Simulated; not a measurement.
# NMR shift of metallic NbRu3 from a Zeeman field

Aim: the contact shift that conduction electrons give to the nuclei of NbRu3, and how far it is converged.

Calculated with an electronic-structure code; DFT, PBE, plane-wave PAW, default files (PAW set soft_2), collinear spin, scalar-relativistic.

## (1) The structure

The structure is cubic, space group Pm-3m (No. 221). Conventional cell: a = 3.880 Å, b = 3.880 Å, c = 3.880 Å, α = 90.00°, β = 90.00°, γ = 90.00°. Nearest to Ru lie 8 Ru at 2.74 Å and 4 Nb at 2.74 Å. Nearest to Nb lie 12 Ru at 2.74 Å. Farther neighbours are not listed.

The cell is an entry of the Crystallography Open Database; it need not be the form that is stable at ambient conditions.

## (2) The crystal in a Zeeman field

A field acting on the spins alone polarises the electrons at the Fermi level, and through exchange the cores. The spin density that this leaves at a nucleus gives the contact field (2μ₀/3) μB ρ_s, and its ratio to B is the isotropic contact shift K; the spin-dipolar anisotropy is not included. The field, 400 T, is far above laboratory fields so that the moment stands clear of numerical noise; it splits the spins by 46 meV, against a smearing of 100 meV. The net moment comes from states near the Fermi level, so the mesh must be dense.

Contents of input.yaml:

```yaml
crystal:
  lattice:
    - [3.88, 0.0, 0.0]
    - [0.0, 3.88, 0.0]
    - [0.0, 0.0, 3.88]
  atoms:
    - { symbol: Ru, position: [0.5, 0.5, 0.0] }
    - { symbol: Ru, position: [0.5, 0.0, 0.5] }
    - { symbol: Ru, position: [0.0, 0.5, 0.5] }
    - { symbol: Nb, position: [0.0, 0.0, 0.0] }
kpoints:
  mp_grid: { grid: [11, 11, 11] }
scf:
  lower_state_search: "off"
  occupations: { method: fermi_dirac, width: 0.1 }
  convergence: { dr2_threshold: 1.0e-10 }
hamiltonian:
  xc: pbe
output:
  efg:
    contact_densities: true
    quadrupole_moments_barn: { Ru: 0.079, Nb: -0.32 }
  forces: false
  dos: { de: 0.02 }
  write_density: true
  write_potential: true
  elf: true
  volumetric_format: npy
magnetization:
  spin_polarized: true
  magnetic_field: 400
```

The run is started by

```console
> dft run input.yaml --threads 4 --pin off --max-ram 8192MiB --backend cpu --events-out ev --progress --plain --runs-dir out
```

Numbers of over 12 decimals in the logs are rounded to 6 here.

The program printed:

```text
[a pick of lines, long numbers rounded; other set-up, energy and force rows are left out]
Functional definition: PBE
Basis set: ecut = 420 eV, 1189 PW (Γ)
Symmetry: 48 space group operations
k-points: 56 of 1331
SCF iter   1: F=—  HF=-22192.811839 eV  |F-HF|=—  |Δ(HF+E_count)|=         —  Δρ=8.19e-2 (↑8.01e-2 ↓8.19e-2)  dr2=2.17e1  dr2_m=8.77e-4  M=0.093 μB ∫|m|=0.093 μB  β_m=1.00  ethr=3.10e-3  ⟨swp⟩=5.3  Hψ=16488  notcnv=0  defer=24
preconditioner: auto → Kerker (q_TF=auto, 2.748 Å⁻¹)  [metal: Δε(μ)=0.010 eV  Ē_g=7.388 eV  σ=0.100 eV  W_gap=0.02  n_scr=18 (ndim 8)  ℏωp=26.2 eV  f_vac=0.000  D(μ)=4.02/eV (n_scr^D=32)]
SCF iter   2: F=—  HF=-22189.850033 eV  |F-HF|=—  |Δ(HF+E_count)|=    2.96e0  Δρ=3.90e-2 (↑3.84e-2 ↓3.90e-2)  dr2=3.57e0  dr2_m=1.93e-4  M=0.127 μB ∫|m|=0.127 μB  β_m=1.00  ethr=3.10e-3  ⟨swp⟩=2.5  Hψ=9134  notcnv=0  defer=194
SCF iter   3: F=—  HF=-22185.186554 eV  |F-HF|=—  |Δ(HF+E_count)|=    4.66e0  Δρ=7.70e-2 (↑6.86e-2 ↓7.70e-2)  dr2=3.82e-1  dr2_m=2.74e0  M=5.440 μB ∫|m|=5.440 μB  ethr=3.10e-3  ⟨swp⟩=2.0  Hψ=7036  notcnv=0  defer=194
SCF iter   4: F=—  HF=-22188.430008 eV  |F-HF|=—  |Δ(HF+E_count)|=         —  Δρ=5.12e-2 (↑5.12e-2 ↓3.87e-2)  dr2=6.93e-1  dr2_m=9.28e-1  M=2.076 μB ∫|m|=2.077 μB  β_m=0.30  ethr=6.26e-4  ⟨swp⟩=2.5  Hψ=6479  notcnv=0  defer=180
SCF iter   5: F=—  HF=-22188.594443 eV  |F-HF|=—  |Δ(HF+E_count)|=   1.64e-1  Δρ=3.98e-2 (↑3.98e-2 ↓3.05e-2)  dr2=3.54e-1  dr2_m=5.75e-1  M=1.797 μB ∫|m|=1.798 μB  β_m=0.30  ethr=6.26e-4  ⟨swp⟩=2.0  Hψ=5497  notcnv=0  defer=179
SCF iter   6: F=—  HF=-22188.672320 eV  |F-HF|=—  |Δ(HF+E_count)|=   7.79e-2  Δρ=2.60e-2 (↑2.60e-2 ↓2.60e-2)  dr2=1.66e-2  dr2_m=3.56e-1  M=1.567 μB ∫|m|=1.571 μB  β_m=0.30  ethr=5.80e-4  ⟨swp⟩=2.0  Hψ=7592  notcnv=0  defer=179
SCF iter   7: F=—  HF=-22188.763461 eV  |F-HF|=—  |Δ(HF+E_count)|=   9.11e-2  Δρ=2.14e-2 (↑2.07e-2 ↓2.14e-2)  dr2=4.24e-3  dr2_m=2.35e-1  M=1.364 μB ∫|m|=1.375 μB  β_m=0.30  ethr=2.71e-5  ⟨swp⟩=1.1  Hψ=4971  notcnv=0  defer=165
SCF iter   8: F=—  HF=-22188.822301 eV  |F-HF|=—  |Δ(HF+E_count)|=   5.88e-2  Δρ=1.75e-2 (↑1.70e-2 ↓1.75e-2)  dr2=6.87e-4  dr2_m=1.59e-1  M=1.190 μB ∫|m|=1.213 μB  β_m=0.30  ethr=6.95e-6  ⟨swp⟩=2.1  Hψ=7080  notcnv=0  defer=165
SCF iter   9: F=—  HF=-22188.861205 eV  |F-HF|=—  |Δ(HF+E_count)|=   3.89e-2  Δρ=1.45e-2 (↑1.42e-2 ↓1.45e-2)  dr2=4.54e-4  dr2_m=1.10e-1  M=1.043 μB ∫|m|=1.077 μB  β_m=0.45  ethr=1.13e-6  ⟨swp⟩=2.0  Hψ=7654  notcnv=0  defer=165
SCF iter  10: F=—  HF=-22188.939560 eV  |F-HF|=—  |Δ(HF+E_count)|=   7.84e-2  Δρ=5.78e-3 (↑5.23e-3 ↓5.78e-3)  dr2=6.34e-4  dr2_m=1.62e-2  M=0.545 μB ∫|m|=0.602 μB  β_m=0.82  ethr=7.45e-7  ⟨swp⟩=3.0  Hψ=10147  notcnv=0  defer=165
SCF iter  11: F=—  HF=-22188.955310 eV  |F-HF|=—  |Δ(HF+E_count)|=   1.57e-2  Δρ=2.00e-3 (↑2.00e-3 ↓7.30e-4)  dr2=3.65e-3  dr2_m=7.56e-4  M=0.250 μB ∫|m|=0.278 μB  β_m=0.83  ethr=7.45e-7  ⟨swp⟩=2.9  Hψ=9566  notcnv=0  defer=136
SCF iter  12: F=—  HF=-22188.955812 eV  |F-HF|=—  |Δ(HF+E_count)|=   5.02e-4  Δρ=8.96e-4 (↑3.43e-4 ↓8.96e-4)  dr2=6.00e-4  dr2_m=1.73e-4  M=0.217 μB ∫|m|=0.225 μB  β_m=0.88  ethr=7.45e-7  ⟨swp⟩=2.0  Hψ=8038  notcnv=0  defer=131
SCF iter  13: F=—  HF=-22188.955991 eV  |F-HF|=—  |Δ(HF+E_count)|=   1.79e-4  Δρ=2.67e-4 (↑1.13e-4 ↓2.67e-4)  dr2=3.75e-5  dr2_m=1.80e-5  M=0.199 μB ∫|m|=0.199 μB  β_m=0.94  ethr=7.45e-7  ⟨swp⟩=2.2  Hψ=6973  notcnv=0  defer=131
SCF iter  14: F=—  HF=-22188.956012 eV  |F-HF|=—  |Δ(HF+E_count)|=   2.11e-5  Δρ=4.76e-5 (↑2.04e-5 ↓4.76e-5)  dr2=1.52e-6  dr2_m=4.82e-7  M=0.193 μB ∫|m|=0.193 μB  β_m=0.96  ethr=6.15e-8  ⟨swp⟩=2.1  Hψ=6485  notcnv=0  defer=131
SCF iter  15: F=—  HF=-22188.956013 eV  |F-HF|=—  |Δ(HF+E_count)|=   1.04e-6  Δρ=4.26e-6 (↑3.61e-6 ↓4.26e-6)  dr2=1.53e-8  dr2_m=5.21e-9  M=0.192 μB ∫|m|=0.192 μB  β_m=0.98  ethr=2.50e-9  ⟨swp⟩=2.4  Hψ=7123  notcnv=0  defer=131
SCF iter  16: F=-22188.956013 eV  HF=-22188.956013 eV  |F-HF|=6.55e-11  |Δ(HF+E_count)|=   5.74e-9  Δρ=5.63e-7 (↑3.56e-7 ↓5.63e-7)  dr2=7.29e-11  dr2_m=8.02e-11  M=0.192 μB ∫|m|=0.192 μB  β_m=0.99  ethr=1.00e-12  ⟨swp⟩=7.4  Hψ=19175  notcnv=0
SCF iter  17: F=-22188.956013 eV  HF=-22188.956013 eV  |F-HF|=3.64e-12  |Δ(HF+E_count)|=  9.82e-11  Δρ=1.26e-7 (↑1.26e-7 ↓7.72e-8)  dr2=6.36e-12  dr2_m=3.57e-12  M=0.192 μB ∫|m|=0.192 μB  ethr=1.00e-12  ⟨swp⟩=1.0  Hψ=9669  notcnv=0
SCF converged after 17 iterations
Magnetization: 0.1925 μB (30.5962 up, 30.4038 down)
Absolute magnetization: 0.1925 μB (∫|ρ↑−ρ↓|, with the PAW one-centre terms)
Per-site moments (μB) at R_I (Å): [(0.054119, 1.131724), (0.054119, 1.131724), (0.054119, 1.131724), (0.00635994, 1.131724)]
Free energy (F): -22188.956013 eV
Fermi energy:    21.712579 eV
--- PAW observables at the nuclei: V_zz in 10²¹ V/m², potentials from the cell's mean, atoms counted from 1 ---
  atom   1  Ru V_zz =    -0.282644   η = 0.0000   by run symmetry: allowed   C_q = -0.5399 MHz
            electrostatic potential = -6804.216294 V   contact ρ = 719498.788206 e/Å³   contact ρ_s (e/Å³): all electrons -0.016802, valence +0.248560
  atom   2  Ru V_zz =    -0.282644   η = 0.0000   by run symmetry: allowed   C_q = -0.5399 MHz
            electrostatic potential = -6804.216294 V   contact ρ = 719498.788206 e/Å³   contact ρ_s (e/Å³): all electrons -0.016802, valence +0.248560
  atom   3  Ru V_zz =    -0.282644   η = 0.0000   by run symmetry: allowed   C_q = -0.5399 MHz
            electrostatic potential = -6804.216294 V   contact ρ = 719498.788206 e/Å³   contact ρ_s (e/Å³): all electrons -0.016802, valence +0.248560
  atom   4  Nb V_zz =    -0.000000   η = 0.0000   by run symmetry: forbidden   C_q = +0.0000 MHz
            electrostatic potential = -6148.452497 V   contact ρ = 540929.992469 e/Å³   contact ρ_s (e/Å³): all electrons +0.098647, valence +0.101284
--- Band table (eV; the first three rows and the last of 112) ---
  k-point 0 ↑: bands = ["-50.8119", "-50.6762", "-50.6762", "-33.0632", "-21.0548", "-21.0548", "-21.0548", "-20.6707", "-20.6707", "-20.6707", "-20.4822", "-20.4822", "-20.4822", "-9.1289", "-9.1289", "-9.1289", "14.4859", "16.0078", "16.0078", "16.1491", "16.6026", "16.6026", "16.6026", "19.8879", "19.8879", "19.8879", "22.1093", "22.1093", "23.4167", "23.9473", "23.9473", "23.9473", "25.2746", "25.2746", "25.6503", "25.6503", "25.6503", "26.3542", "26.3542", "26.3542", "34.0261", "34.0261"]
  k-point 1 ↑: bands = ["-50.8094", "-50.6786", "-50.6762", "-33.0634", "-21.0480", "-21.0480", "-21.0434", "-20.6728", "-20.6728", "-20.6715", "-20.4941", "-20.4870", "-20.4870", "-9.1360", "-9.1307", "-9.1307", "14.6020", "16.0864", "16.0972", "16.2250", "16.6528", "16.6859", "16.6859", "19.7996", "19.9478", "19.9478", "22.0111", "22.1292", "23.3115", "23.4487", "23.4487", "23.9476", "24.8827", "25.1784", "25.3000", "25.3000", "25.5316", "26.3461", "27.0529", "27.0529", "33.7963", "34.1780"]
  k-point 2 ↑: bands = ["-50.8023", "-50.6856", "-50.6761", "-33.0639", "-21.0286", "-21.0286", "-21.0100", "-20.6798", "-20.6798", "-20.6738", "-20.5286", "-20.4995", "-20.4995", "-9.1550", "-9.1355", "-9.1355", "14.9395", "16.3009", "16.3551", "16.4489", "16.8013", "16.9338", "16.9338", "19.5507", "20.1216", "20.1216", "21.7344", "22.1796", "22.4723", "22.4723", "22.9979", "23.9476", "23.9485", "24.7212", "24.7212", "24.9384", "25.1387", "26.3257", "28.2327", "28.2327", "33.3796", "34.3685"]
  k-point 55 ↓: bands = ["-50.6366", "-50.6339", "-50.6339", "-33.0097", "-21.1536", "-20.9022", "-20.9021", "-20.9021", "-20.4345", "-20.4345", "-20.3937", "-20.3937", "-20.3928", "-9.1052", "-9.1021", "-9.1021", "16.4242", "16.4629", "16.4629", "16.7373", "19.4388", "19.4388", "19.5303", "19.8030", "19.9201", "19.9201", "20.2815", "20.2815", "22.4503", "22.6720", "22.6720", "23.1207", "23.5607", "24.0047", "24.0047", "25.1492", "25.1492", "25.4778", "25.6870", "25.6870", "32.3901", "32.3901"]
```

Wall time 8.3 s (4 threads of Arm Neoverse V1, shared host); peak memory 0.55 GiB.

The moment is 0.192 μB a cell, a spin susceptibility of 67.2 × 10⁻⁶ emu per mole of atoms. With 7.769 T for 1 e/Å³:

| site | nucleus | contact shift (ppm) | from valence states | rest (mostly cores) |
| --- | --- | --- | --- | --- |
| Ru | 99Ru | -326 | 4830 | -5150 |
| Nb | 93Nb | 1920 | 1970 | -51 |

The split depends on the files: semicore shells that they treat as valence count in the first part.

Spin density in the ac plane at fractional y = 0.000, with atoms of Ru and Nb within 0.2 Å of it.

Ten even steps from '_' (0.02 × 1e-2 e/Å³) to '@' (2.99 × 1e-2 e/Å³), each cell a mean:
```
____________________________
____________________________
______________..____________
__________..::--::..________
________..--**%%++::..______
______..--**##@@##++::______
______..==@@@@@@@@%%--..____
______..--####@@##**::______
________..==##@@**--..______
__________..--==--..________
____________......__________
____________________________
____________________________
____________________________
```
Columns run along a (3.9 Å), rows up along c (3.9 Å). Atoms in or near the plane, at fractional coordinates: Ru at (0.50, 0.50), Nb at (0.00, 0.00).

## (3) Is the response linear?

The shift is a ratio that holds only while the moment grows in step with the field, so the field is doubled.

input.yaml, as its differences from that of step 2:

```diff
@@ -23,9 +23,4 @@
   forces: false
-  dos: { de: 0.02 }
-  write_density: true
-  write_potential: true
-  elf: true
-  volumetric_format: npy
 magnetization:
   spin_polarized: true
-  magnetic_field: 400
+  magnetic_field: 800
```

The program printed:

```text
[a pick of lines, long numbers rounded; other set-up, energy and force rows are left out]
[...]
Basis set: ecut = 420 eV, 1189 PW (Γ)
Symmetry: 48 space group operations
k-points: 56 of 1331
[...]
SCF converged after 17 iterations
Magnetization: 0.3851 μB (30.6926 up, 30.3074 down)
Absolute magnetization: 0.3851 μB (∫|ρ↑−ρ↓|, with the PAW one-centre terms)
Per-site moments (μB) at R_I (Å): [(0.108353, 1.131724), (0.108353, 1.131724), (0.108353, 1.131724), (0.012566, 1.131724)]
Free energy (F): -22188.962699 eV
Fermi energy:    21.713340 eV
[...]
atom   1  Ru V_zz =    -0.303051   η = 0.0000   by run symmetry: allowed   C_q = -0.5789 MHz
[...]
atom   2  Ru V_zz =    -0.303051   η = 0.0000   by run symmetry: allowed   C_q = -0.5789 MHz
[...]
atom   3  Ru V_zz =    -0.303051   η = 0.0000   by run symmetry: allowed   C_q = -0.5789 MHz
[...]
atom   4  Nb V_zz =    +0.000000   η = 0.0000   by run symmetry: forbidden   C_q = -0.0000 MHz
[...]
```

Elapsed: 6.8 s, on 4 threads; peak memory 0.53 GiB.

The moment goes from 0.192 to 0.385 μB, a factor of 2.00, and the shift of Ru from -326 to -329 ppm. The response is linear on all sites, to 3 % of the larger of shift and valence part or 3 ppm; the largest move is -17 ppm, on Nb.

## (4) Other settings

Each row names what differs in the settings from the first run, the PAW files staying the same unless named (PBE, default files (PAW set soft_2), mesh 11×11×11, fermi dirac smearing of 0.1 eV, cutoff 420 eV, 400 T). Shifts in ppm; times on 4 threads of Arm Neoverse V1, shared host.

| run | time | χ_s (10⁻⁶ emu/mol) | Ru | Nb |
| --- | --- | --- | --- | --- |
| first run | 8.3 s | 67.2 | -326 | 1920 |
| mesh 6×6×6 | 3.3 s | 89.0 | -944 | 2640 |
| JTH files, cutoff 1800 eV | 46 s | 66.7 | -382 | 2030 |
| fermi dirac 0.025 eV | 7.8 s | 74.1 | -325 | 2580 |

## (5) Outcome

- 99Ru contact shift: -326 ppm
- 93Nb contact shift: 1920 ppm
- spin susceptibility: 67.2 × 10⁻⁶ emu per mole of atoms

What this shows: The spin part of the Knight shift is -326 ppm on Ru and 1920 ppm on Nb in the first run. For its size, with shifts under 60 ppm counted as 60, Ru moves most with the settings. No row of the table has a finer mesh on this cell, so the value may still hold a sampling error; the coarser mesh 6×6×6 differs by -617 ppm on Ru. Narrowing the smearing to 0.025 eV on the same mesh changes the shift of Ru by +1 ppm. Other files change the shift of Ru by -56 ppm (JTH files, with their own cutoff). Over the rows of this table on the first cell the shift spans -944 to -325 ppm on Ru and 1920 to 2640 ppm on Nb. On Ru the cores give a negative part that nearly cancels the valence part, as is usual where d states carry the induced moment. 1 further run of this session (failed, refused or on trial settings) is not shown. The orbital shift is left out; on d- and f-block metals such as Ru and Nb it can be large.

[Logs are printed without paths, hosts, clocks, repeated set-up lines and the standing remarks that a program may print on its own settings, such as how far it seeks lower states.]

[Hosts, paths, dates, database ids (printed as entryN), source tags and the programs' standing remarks are cut or masked in the printed files.]
